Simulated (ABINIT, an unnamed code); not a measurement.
**K2NaAlH6 (Fm-3m): G0W0 on several meshes in ABINIT**

How does the mesh move the gap of K2NaAlH6 (Fm-3m)?

Program: ABINIT 10.8.3. Level of theory: LDA and many-body steps on it, plane waves. Results are calculated unless marked as measured.

Report form: the programs' logs are mostly left out.

## 1. The starting structure

The structure is cubic, space group Fm-3m (No. 225). The conventional cell has a = 8.028 Å, b = 8.028 Å, c = 8.028 Å, α = 90.00°, β = 90.00°, γ = 90.00°. Nearest to K lie 12 H at 2.85 Å. Na has 6 H at 2.25 Å nearest. Al has 6 H at 1.76 Å nearest. Nearest to H lie 1 Al at 1.76 Å and 1 Na at 2.25 Å and 4 H at 2.49 Å and 4 K at 2.85 Å. Farther neighbours are not listed.

The cell and positions are those that the Materials Project relaxed with its own functionals (PBE, PBE+U or r2SCAN), kept fixed.

## 2. Empty states on the mesh, 2×2×2 mesh, 250 bands

This step: ABINIT 10.8.3; DFT, LDA, plane waves, norm-conserving pseudopotentials.

The sums over transitions need many empty states on a uniform mesh; this step solves for them.

run.abi

```
acell 3*1.0 Angstrom
rprim 
  0.000000000000 4.014033150000 4.014033150000
  4.014033150000 0.000000000000 4.014033150000
  4.014033150000 4.014033150000 0.000000000000
ntypat 4
znucl 19 11 13 1
natom 10
typat 1 1 2 3 4 4 4 4 4 4
xred 
  0.250000000000 0.250000000000 0.250000000000
  0.750000000000 0.750000000000 0.750000000000
  0.500000000000 0.500000000000 0.500000000000
  0.000000000000 0.000000000000 0.000000000000
  0.219525020000 0.780474980000 0.219525020000
  0.219525020000 0.780474980000 0.780474980000
  0.780474980000 0.219525020000 0.780474980000
  0.780474980000 0.219525020000 0.219525020000
  0.780474980000 0.780474980000 0.219525020000
  0.219525020000 0.219525020000 0.780474980000
pp_dirpath "pseudos"
pseudos "K.upf, Na.upf, Al.upf, H.upf"
ecut 38
ngkpt 2 2 2
nshiftk 1
shiftk 0 0 0
kptopt 1
chksymbreak 0
iscf -2
irdden 1
istwfk *1
nband 250
nbdbuf 22
tolwfr 1e-09
nstep 60
prtvol 0
indata_prefix "in"
outdata_prefix "out"
tmpdata_prefix "tmp"
```

Started as:

```sh
OMP_NUM_THREADS=1 mpirun -n 4 abinit run.abi > log
```

Run time: 2 min. Hardware: 4 MPI ranks of Arm Neoverse V2, shared host; peak memory 0.5 GiB; 7.9 min of CPU time.

Numbers from this step:

- gap: 2.023 eV
- k of the valence top: 0.5, 0.5, 0
- k of the conduction bottom: 0, 0, 0
- least direct gap: 2.510 eV
- k points computed: 3
- lowest point of the top converged band, above the valence top: 72.1956 eV

On this mesh the gap is 2.023 eV.

The density comes from a self-consistent run that is not shown.

## 3. Screening, 2×2×2 mesh, 103 bands, screening to 114.3 eV

The RPA dielectric matrix is built and inverted for each q.

This step: RPA screening on LDA, plane waves, norm-conserving pseudopotentials.

run.abi, as its differences from that of step 2:

```diff
@@ -28,10 +28,11 @@
 chksymbreak 0
-iscf -2
-irdden 1
 istwfk *1
-nband 250
-nbdbuf 22
-tolwfr 1e-09
-nstep 60
-prtvol 0
+occopt 1
+irdwfk 1
+optdriver 3
+nband 103
+ecuteps 4.2
+inclvkb 2
+awtr 1
+symchi 1
 indata_prefix "in"
```

Wall time 14 s (4 MPI ranks); peak memory 1.4 GiB; 56 s of CPU time.

This step gave:

| Quantity | Value |
| --- | --- |
| ε∞ with local fields, on this mesh, along the program's q direction | 3.772 |
| the same without local fields | 4.313 |
| plasma frequency | 19.59 eV |
| plane waves in the screening matrix | 339 |

Local fields lower ε∞ by 13 %. On a Γ-centred mesh this coarse the value itself is usually too large, while a short band sum pulls it down.

## 4. 2×2×2

The self-energy is evaluated for the states that the input lists, and the levels follow from it, in one-shot runs by the linearised quasiparticle equation.

This step: G0W0 on LDA, plane waves, norm-conserving pseudopotentials.

run.abi, as its differences from that of step 3:

```diff
@@ -31,8 +31,17 @@
 irdwfk 1
-optdriver 3
+optdriver 4
 nband 103
+gwcalctyp 0
+ecutsigx 38
+symsigma 1
+nkptgw 2
+kptgw 
+  0.5000000000 0.5000000000 0.0000000000
+  0.0000000000 0.0000000000 0.0000000000
+bdgw 
+  17 21
+  17 22
 ecuteps 4.2
-inclvkb 2
-awtr 1
-symchi 1
+irdscr 1
+ppmodel 1
 indata_prefix "in"
```

It took 8.7 s on 4 MPI ranks; peak memory 1 GiB; 34 s of CPU time.

Numbers from this step:

| Property | Result |
| --- | --- |
| G0W0 gap on the points computed | 4.179 eV |
| starting gap on the mesh | 2.023 eV |
| k of the valence top | 0.5, 0.5, 0 |
| k of the conduction bottom | 0, 0, 0 |
| Z at the valence top | 0.8 |
| Z at the conduction bottom | 0.832 |
| least direct G0W0 gap on the computed points | 4.628 eV |

The gap on the mesh goes from 2.02 eV to 4.18 eV, a correction of +2.16 eV.

## 5. Empty states on the mesh, 4×4×4 mesh, 113 bands

This step: DFT, LDA, plane waves, norm-conserving pseudopotentials.

run.abi, as its differences from that of step 4:

```diff
@@ -23,3 +23,3 @@
 ecut 38
-ngkpt 2 2 2
+ngkpt 4 4 4
 nshiftk 1
@@ -28,20 +28,10 @@
 chksymbreak 0
+iscf -2
+irdden 1
 istwfk *1
-occopt 1
-irdwfk 1
-optdriver 4
-nband 103
-gwcalctyp 0
-ecutsigx 38
-symsigma 1
-nkptgw 2
-kptgw 
-  0.5000000000 0.5000000000 0.0000000000
-  0.0000000000 0.0000000000 0.0000000000
-bdgw 
-  17 21
-  17 22
-ecuteps 4.2
-irdscr 1
-ppmodel 1
+nband 113
+nbdbuf 10
+tolwfr 1e-09
+nstep 60
+prtvol 0
 indata_prefix "in"
```

It took 64 s on 4 MPI ranks; peak memory 0.55 GiB; 4.3 min of CPU time.

Numbers from this step:

* gap: 2.023 eV
* k of the valence top: 0.5, 0.5, 0
* k of the conduction bottom: 0, 0, 0
* least direct gap: 2.510 eV
* k points computed: 8
* lowest point of the top converged band, above the valence top: 37.24 eV

On this mesh the gap is 2.023 eV.

## 6. Screening, 4×4×4 mesh, 103 bands, screening to 114.3 eV

This step: RPA screening on LDA, plane waves, norm-conserving pseudopotentials.

run.abi, as its differences from that of step 5:

```diff
@@ -28,10 +28,11 @@
 chksymbreak 0
-iscf -2
-irdden 1
 istwfk *1
-nband 113
-nbdbuf 10
-tolwfr 1e-09
-nstep 60
-prtvol 0
+occopt 1
+irdwfk 1
+optdriver 3
+nband 103
+ecuteps 4.2
+inclvkb 2
+awtr 1
+symchi 1
 indata_prefix "in"
```

The job ended after 86 s (4 MPI ranks; peak memory 2.3 GiB).

This step gave:

| Quantity | Value |
| --- | --- |
| ε∞ with local fields, on this mesh, along the program's q direction | 3.217 |
| the same without local fields | 3.685 |
| plasma frequency | 19.59 eV |
| plane waves in the screening matrix | 339 |

## 7. 4×4×4

This step: G0W0 on LDA, plane waves, norm-conserving pseudopotentials.

run.abi, as its differences from that of step 6:

```diff
@@ -31,8 +31,17 @@
 irdwfk 1
-optdriver 3
+optdriver 4
 nband 103
+gwcalctyp 0
+ecutsigx 38
+symsigma 1
+nkptgw 2
+kptgw 
+  0.5000000000 0.5000000000 0.0000000000
+  0.0000000000 0.0000000000 0.0000000000
+bdgw 
+  17 21
+  17 22
 ecuteps 4.2
-inclvkb 2
-awtr 1
-symchi 1
+irdscr 1
+ppmodel 1
 indata_prefix "in"
```

The job ended after 20 s (4 MPI ranks; peak memory 1.9 GiB; 78 s of CPU time).

This step gave:

| Quantity | Value |
| --- | --- |
| G0W0 gap on the points computed | 4.270 eV |
| starting gap on the mesh | 2.023 eV |
| k of the valence top | 0.5, 0.5, 0 |
| k of the conduction bottom | 0, 0, 0 |
| Z at the valence top | 0.796 |
| Z at the conduction bottom | 0.831 |
| least direct G0W0 gap on the computed points | 4.733 eV |

Against G0W0 in ABINIT (2×2×2 mesh, 103 bands, screening to 114.3 eV, Godby-Needs plasmon pole), the gap moves by +0.091 eV.

## 8. Side by side

Times are wall times on 4 MPI ranks of Arm Neoverse V2, shared host, good to a factor of about two. A run's time includes the screening step that it read.

```csv
run,mesh,bands,screening cutoff (eV),DFT gap (eV),gap on the mesh (eV),direct (eV),ε∞ used,time
2×2×2,2×2×2,103,114.3,2.023,4.179,4.628,3.77,23 s
4×4×4,4×4×4,103,114.3,2.023,4.270,4.733,3.22,1.8 min
```

## 9. Outcome

```
2×2×2        : 4.179 eV
4×4×4        : 4.270 eV
known limits : not at the basis limit; coarse k mesh
```

In words: 4×4×4: +0.091 eV against 2×2×2. Bands and cutoff are finite, so the gap is not at the basis limit. The miss can reach some tenths of an eV and take either sign; the mesh is an error of its own. In the G0W0 runs levels were corrected at 2 k points alone, so a gap called «on the mesh» is the least over those, and an edge elsewhere would be missed. The 2×2×2 mesh is coarse for this cell, which bears on the long-range parts of exchange and screening.

[Paths, hosts, dates, memory and timing lines, banners, echoed tables and standing remarks are left out of the program output.]

[Logs are printed without paths, hosts, clocks, repeated set-up lines and the standing remarks that a program may print on its own settings, such as how far it seeks lower states.]

[Runs of the session that timed out or met a known fault of the program may be left out.]

[Hosts, paths, dates, database ids (printed as entryN), source tags and the programs' standing remarks are cut or masked in the printed files.]

[G0W0 gaps are taken among the corrected bands and points alone; a level outside them can change the order at an edge.]

[Where the unnamed code stands beside ABINIT at settings called matched, ABINIT's density can come from a denser mesh and the files from another edition; pairs whose starting gaps differed by over 0.03 eV were left out, so agreement reads better than it is.]
